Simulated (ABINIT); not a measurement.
# AlPO4 (I-4): G0W0 with ABINIT, start to end

Aim: the G0W0 gap of AlPO4 (I-4) on LDA, step by step.

Method: LDA and many-body steps on it, plane waves, in ABINIT 10.8.3.

Report form: the programs' logs are mostly left out.

## 1. Set-up

Symmetry: I-4, No. 82, tetragonal system. Conventional cell: a = 5.021 Å, b = 5.021 Å, c = 7.378 Å, α = 90.00°, β = 90.00°, γ = 90.00°. Al has 4 O at 1.73 Å nearest. Nearest to P lie 4 O at 1.52 Å. Nearest to O lie 1 P at 1.52 Å and 1 Al at 1.73 Å. Farther neighbours and most contacts between anions are not listed.

The cell and positions are those that the Materials Project relaxed with its own functionals (PBE, PBE+U or r2SCAN), kept fixed.

## 2. Ground state

This step: ABINIT 10.8.3; DFT, LDA, plane waves, norm-conserving pseudopotentials.

The ground-state density comes first.

run.abi

```
acell 3*1.0 Angstrom
rprim 
  -2.510356154100 2.510356154100 3.689080783300
  2.510356154100 -2.510356154100 3.689080783300
  2.510356154100 2.510356154100 -3.689080783300
ntypat 3
znucl 13 15 8
natom 6
typat 1 2 3 3 3 3
xred 
  0.000000000000 0.000000000000 0.000000000000
  0.750000000000 0.250000000000 0.500000000000
  0.961978630000 0.598111740000 0.824924340000
  0.862945710000 0.038021370000 0.636133110000
  0.773187400000 0.137054290000 0.175075660000
  0.401888260000 0.226812600000 0.363866890000
pp_dirpath "pseudos"
pseudos "Al.upf, P.upf, O.upf"
ecut 36
ngkpt 6 6 6
nshiftk 1
shiftk 0 0 0
kptopt 1
chksymbreak 0
nband 23
occopt 1
tolvrs 1e-10
nstep 60
prtwf 0
indata_prefix "in"
outdata_prefix "out"
tmpdata_prefix "tmp"
```

On the command line:

```
$ OMP_NUM_THREADS=1 mpirun -n 8 abinit run.abi > log
```

The job ended after 39 s (8 MPI ranks of Arm Neoverse V2, shared host; peak memory 0.81 GiB; 5.2 min of CPU time).

This step gave:

```yaml
total_energy: -2057.8642 eV
gap: 5.674 eV
k_of_the_valence_top: 0, 0, 0
k_of_the_conduction_bottom: 0, 0, 0
least_direct_gap: 5.674 eV
pressure: -2.715 GPa
```

The gap is direct, at Γ.

The cutoff was set for levels, not for stress, so the pressure can be off by some GPa.

## 3. Bands along the symmetry lines

Levels along a band path, at the cheap level, show where the edges lie and whether the meshes to come will hold them.

run.abi

```
acell 3*1.0 Angstrom
rprim 
  -2.510356154100 2.510356154100 3.689080783300
  2.510356154100 -2.510356154100 3.689080783300
  2.510356154100 2.510356154100 -3.689080783300
ntypat 3
znucl 13 15 8
natom 6
typat 1 2 3 3 3 3
xred 
  0.000000000000 0.000000000000 0.000000000000
  0.750000000000 0.250000000000 0.500000000000
  0.961978630000 0.598111740000 0.824924340000
  0.862945710000 0.038021370000 0.636133110000
  0.773187400000 0.137054290000 0.175075660000
  0.401888260000 0.226812600000 0.363866890000
pp_dirpath "pseudos"
pseudos "Al.upf, P.upf, O.upf"
ecut 36
iscf -2
irdden 1
kptopt 0
nkpt 76
kpt 
  0.00000000 0.00000000 0.00000000
  0.00000000 0.00000000 0.06250000
  0.00000000 0.00000000 0.12500000
  0.00000000 0.00000000 0.18750000
  0.00000000 0.00000000 0.25000000
  0.00000000 0.00000000 0.31250000
  0.00000000 0.00000000 0.37500000
  0.00000000 0.00000000 0.43750000
  0.00000000 0.00000000 0.50000000
  0.03125000 0.03125000 0.46875000
  0.06250000 0.06250000 0.43750000
  0.09375000 0.09375000 0.40625000
  0.12500000 0.12500000 0.37500000
  0.15625000 0.15625000 0.34375000
  0.18750000 0.18750000 0.31250000
  0.21875000 0.21875000 0.28125000
  0.25000000 0.25000000 0.25000000
  0.21875000 0.28125000 0.21875000
  0.18750000 0.31250000 0.18750000
  0.15625000 0.34375000 0.15625000
  0.12500000 0.37500000 0.12500000
  0.09375000 0.40625000 0.09375000
  0.06250000 0.43750000 0.06250000
  0.03125000 0.46875000 0.03125000
  0.00000000 0.50000000 0.00000000
  0.00000000 0.43750000 0.00000000
  0.00000000 0.37500000 0.00000000
  0.00000000 0.31250000 0.00000000
  0.00000000 0.25000000 0.00000000
  0.00000000 0.18750000 0.00000000
  0.00000000 0.12500000 0.00000000
  0.00000000 0.06250000 0.00000000
  0.00000000 0.00000000 0.00000000
  0.06250000 0.06250000 -0.06250000
  0.12500000 0.12500000 -0.12500000
  0.18750000 0.18750000 -0.18750000
  0.25000000 0.25000000 -0.25000000
  0.31250000 0.31250000 -0.31250000
  0.37500000 0.37500000 -0.37500000
  0.43750000 0.43750000 -0.43750000
  0.50000000 0.50000000 -0.50000000
  0.48322053 0.51677947 -0.48322053
  0.46644105 0.53355895 -0.46644105
  0.44966158 0.55033842 -0.44966158
  0.43288211 0.56711789 -0.43288211
  0.41610264 0.58389736 -0.41610264
  0.39932316 0.60067684 -0.39932316
  0.38254369 0.61745631 -0.38254369
  0.36576422 0.63423578 -0.36576422
  -0.36576422 0.36576422 0.36576422
  -0.32004369 0.32004369 0.32004369
  -0.27432316 0.27432316 0.27432316
  -0.22860264 0.22860264 0.22860264
  -0.18288211 0.18288211 0.18288211
  -0.13716158 0.13716158 0.13716158
  -0.09144105 0.09144105 0.09144105
  -0.04572053 0.04572053 0.04572053
  0.00000000 0.00000000 0.00000000
  0.00000000 0.00000000 0.50000000
  -0.02894106 0.02894106 0.50000000
  -0.05788211 0.05788211 0.50000000
  -0.08682317 0.08682317 0.50000000
  -0.11576422 0.11576422 0.50000000
  -0.14470528 0.14470528 0.50000000
  -0.17364634 0.17364634 0.50000000
  -0.20258739 0.20258739 0.50000000
  -0.23152845 0.23152845 0.50000000
  0.50000000 0.50000000 -0.23152845
  0.50000000 0.50000000 -0.26508739
  0.50000000 0.50000000 -0.29864634
  0.50000000 0.50000000 -0.33220528
  0.50000000 0.50000000 -0.36576422
  0.50000000 0.50000000 -0.39932317
  0.50000000 0.50000000 -0.43288211
  0.50000000 0.50000000 -0.46644106
  0.50000000 0.50000000 -0.50000000
istwfk *1
nband 28
nbdbuf 7
tolwfr 1e-07
nstep 50
prtwf 0
prtvol 0
indata_prefix "in"
outdata_prefix "out"
tmpdata_prefix "tmp"
```

The job ended after 33 s (8 MPI ranks; peak memory 0.78 GiB).

This step gave:

```yaml
gap: 5.674 eV
k_of_the_valence_top: 0, 0, 0
k_of_the_conduction_bottom: 0, 0, 0
least_direct_gap: 5.674 eV
```

The gap is 5.674 eV, as in the run before at this level.

The electronic bands at the labelled points (eV, zero at the top of the highest filled band):

| point | band 13 | band 14 | band 15 | band 16 | band 17 | band 18 | band 19 | band 20 |
| --- | --- | --- | --- | --- | --- | --- | --- | --- |
| Γ | -1.74 | -0.57 | 0.00 | 0.00 | 5.67 | 8.65 | 10.23 | 10.23 |
| halfway | -1.80 | -0.52 | -0.16 | -0.12 | 6.79 | 9.17 | 9.43 | 9.99 |
| X | -1.59 | -0.55 | -0.30 | -0.29 | 8.45 | 9.04 | 9.84 | 9.89 |
| halfway | -1.59 | -0.56 | -0.33 | -0.32 | 8.55 | 9.10 | 9.53 | 9.74 |
| P | -1.58 | -0.59 | -0.37 | -0.34 | 8.74 | 9.18 | 9.20 | 9.56 |
| halfway | -1.67 | -0.67 | -0.40 | -0.16 | 8.35 | 8.60 | 9.43 | 9.82 |
| N | -1.73 | -0.63 | -0.38 | -0.12 | 7.92 | 8.45 | 9.52 | 9.91 |
| halfway | -1.75 | -0.57 | -0.16 | -0.08 | 6.50 | 8.99 | 9.55 | 10.16 |
| Γ | -1.74 | -0.57 | 0.00 | 0.00 | 5.67 | 8.65 | 10.23 | 10.23 |
| halfway | -1.97 | -0.66 | -0.16 | -0.16 | 6.72 | 8.88 | 10.05 | 10.05 |
| M | -2.10 | -0.87 | -0.27 | -0.27 | 8.32 | 8.82 | 9.98 | 9.98 |
| halfway | -1.94 | -0.85 | -0.33 | -0.26 | 8.42 | 8.90 | 9.68 | 9.95 |
| S | -1.71 | -0.78 | -0.46 | -0.23 | 8.69 | 8.99 | 9.15 | 9.87 |
| jump to S0 | -1.71 | -0.78 | -0.46 | -0.23 | 8.69 | 8.99 | 9.15 | 9.87 |
| halfway | -1.70 | -0.55 | -0.28 | -0.09 | 6.84 | 9.25 | 9.38 | 10.13 |
| Γ | -1.74 | -0.57 | 0.00 | 0.00 | 5.67 | 8.65 | 10.23 | 10.23 |
| jump to X | -1.59 | -0.55 | -0.30 | -0.29 | 8.45 | 9.04 | 9.84 | 9.89 |
| halfway | -1.59 | -0.55 | -0.39 | -0.29 | 8.58 | 9.10 | 9.61 | 10.03 |
| R | -1.63 | -0.67 | -0.41 | -0.33 | 8.86 | 9.17 | 9.37 | 9.50 |
| jump to G | -1.63 | -0.67 | -0.41 | -0.33 | 8.86 | 9.17 | 9.37 | 9.50 |
| halfway | -1.84 | -0.82 | -0.32 | -0.31 | 8.52 | 8.98 | 9.63 | 9.76 |
| M | -2.10 | -0.87 | -0.27 | -0.27 | 8.32 | 8.82 | 9.98 | 9.98 |

## 4. Empty states on the mesh, 4×4×4 mesh, 382 bands

The sums over transitions need many empty states on a uniform mesh; this step solves for them.

run.abi

```
acell 3*1.0 Angstrom
rprim 
  -2.510356154100 2.510356154100 3.689080783300
  2.510356154100 -2.510356154100 3.689080783300
  2.510356154100 2.510356154100 -3.689080783300
ntypat 3
znucl 13 15 8
natom 6
typat 1 2 3 3 3 3
xred 
  0.000000000000 0.000000000000 0.000000000000
  0.750000000000 0.250000000000 0.500000000000
  0.961978630000 0.598111740000 0.824924340000
  0.862945710000 0.038021370000 0.636133110000
  0.773187400000 0.137054290000 0.175075660000
  0.401888260000 0.226812600000 0.363866890000
pp_dirpath "pseudos"
pseudos "Al.upf, P.upf, O.upf"
ecut 36
ngkpt 4 4 4
nshiftk 1
shiftk 0 0 0
kptopt 1
chksymbreak 0
iscf -2
irdden 1
istwfk *1
nband 382
nbdbuf 34
tolwfr 1e-09
nstep 60
prtvol 0
indata_prefix "in"
outdata_prefix "out"
tmpdata_prefix "tmp"
```

Wall time 4.5 min (8 MPI ranks); peak memory 1.2 GiB.

This step gave:

```yaml
gap: 5.674 eV
k_of_the_valence_top: 0, 0, 0
k_of_the_conduction_bottom: 0, 0, 0
least_direct_gap: 5.674 eV
k_points_computed: 14
lowest_point_of_the_top_converged_band_above_the_valence_top: 129.2388 eV
```

On this mesh the gap is 5.674 eV.

## 5. Screening, 4×4×4 mesh, 245 bands, screening to 157 eV

The RPA dielectric matrix is built and inverted for each q.

This step: RPA screening on LDA, plane waves, norm-conserving pseudopotentials.

run.abi: that of step 4 with these lines changed.

```diff
@@ -24,10 +24,11 @@
 chksymbreak 0
-iscf -2
-irdden 1
 istwfk *1
-nband 382
-nbdbuf 34
-tolwfr 1e-09
-nstep 60
-prtvol 0
+occopt 1
+irdwfk 1
+optdriver 3
+nband 245
+ecuteps 5.77
+inclvkb 2
+awtr 1
+symchi 1
 indata_prefix "in"
```

Run time: 8.7 min. Hardware: 8 MPI ranks; peak memory 8.3 GiB; 69 min of CPU time.

Numbers from this step:

| Property | Result |
| --- | --- |
| ε∞ with local fields, on this mesh, along the program's q direction | 2.071 |
| the same without local fields | 2.300 |
| plasma frequency | 21.78 eV |
| plane waves in the screening matrix | 411 |

Local fields lower ε∞ by 10 %.

## 6. Self-energy, 4×4×4 mesh, 245 bands, screening to 157 eV

The self-energy is evaluated for the states that the input lists, and the levels follow from it, in one-shot runs by the linearised quasiparticle equation.

This step: G0W0 on LDA, plane waves, norm-conserving pseudopotentials.

run.abi: that of step 5 with these lines changed.

```diff
@@ -27,8 +27,21 @@
 irdwfk 1
-optdriver 3
+optdriver 4
 nband 245
+gwcalctyp 0
+ecutsigx 36
+symsigma 1
+nkptgw 4
+kptgw 
+  0.0000000000 0.0000000000 0.0000000000
+  0.5000000000 0.0000000000 0.0000000000
+  0.5000000000 0.5000000000 0.0000000000
+  0.5000000000 0.5000000000 0.5000000000
+bdgw 
+  15 18
+  15 18
+  15 18
+  15 18
 ecuteps 5.77
-inclvkb 2
-awtr 1
-symchi 1
+irdscr 1
+ppmodel 1
 indata_prefix "in"
```

Elapsed: 85 s, on 8 MPI ranks; peak memory 7.2 GiB.

This step gave:

```yaml
g0w0_gap_on_the_mesh: 8.942 eV
starting_gap_on_the_mesh: 5.674 eV
k_of_the_valence_top: 0, 0, 0
k_of_the_conduction_bottom: 0, 0, 0
z_at_the_valence_top: 0.814
z_at_the_conduction_bottom: 0.88
least_direct_g0w0_gap_on_the_computed_points: 8.942 eV
```

The gap on the mesh goes from 5.67 eV to 8.94 eV, a correction of +3.27 eV.

Limits: finite bands, cutoff and mesh. v1 is the top filled band, c1 the lowest empty one. The levels before and after the correction (eV, zero at the valence-band top of each column):

|  | conduction bottom | valence top |
| --- | --- | --- |
| Kohn-Sham | 5.67 | 0.00 |
| G0W0 | 8.94 | 0.00 |

|  | level | energy (eV) |
| --- | --- | --- |
| Kohn-Sham | Γ v2-v1 | 0.000 |
| Kohn-Sham | Γ c1 | 5.674 |
| Kohn-Sham | Γ c2 | 8.646 |
| G0W0 | Γ v2-v1 | 0.000 |
| G0W0 | Γ c1 | 8.942 |
| G0W0 | Γ c2 | 12.338 |

## 7. Where the time went

Times are wall times on 8 MPI ranks of Arm Neoverse V2, shared host, good to a factor of about two.

| step | time | share | memory (GiB) |
| --- | --- | --- | --- |
| ground state | 39 s | 4 % | 0.81 |
| bands along the symmetry lines | 33 s | 3 % | 0.78 |
| empty states on the mesh | 4.5 min | 28 % | 1.2 |
| screening | 8.7 min | 55 % | 8.3 |
| self-energy | 85 s | 9 % | 7.2 |

## 8. Summary of results

| Quantity | Value |
| --- | --- |
| LDA gap | 5.67 eV, direct |
| G0W0 gap on the mesh | 8.94 eV |
| GW settings | 4×4×4 mesh, 245 bands, screening to 157 eV, Godby-Needs plasmon pole |
| known limits | not at the basis limit |

G0W0 moves the gap on the mesh from 5.67 eV to 8.94 eV (+3.27 eV), with Z of 0.81 and 0.88 at the edges. Local fields lower the RPA ε∞ on this mesh from 2.30 to 2.07. The dearest step here is «screening». Bands and cutoff are finite, so the gap is not at the basis limit. The miss can reach some tenths of an eV and take either sign; the mesh is an error of its own.

[Paths, hosts, dates, memory and timing lines, banners, echoed tables and standing remarks are left out of the program output.]

[Logs are printed without paths, hosts, clocks, repeated set-up lines and the standing remarks that a program may print on its own settings, such as how far it seeks lower states.]

[Runs of the session that timed out or met a known fault of the program may be left out.]

[Hosts, paths, dates, database ids (printed as entryN), source tags and the programs' standing remarks are cut or masked in the printed files.]

[G0W0 gaps are taken among the corrected bands and points alone; a level outside them can change the order at an edge.]

[Where the unnamed code stands beside ABINIT at settings called matched, ABINIT's density can come from a denser mesh and the files from another edition; pairs whose starting gaps differed by over 0.03 eV were left out, so agreement reads better than it is.]
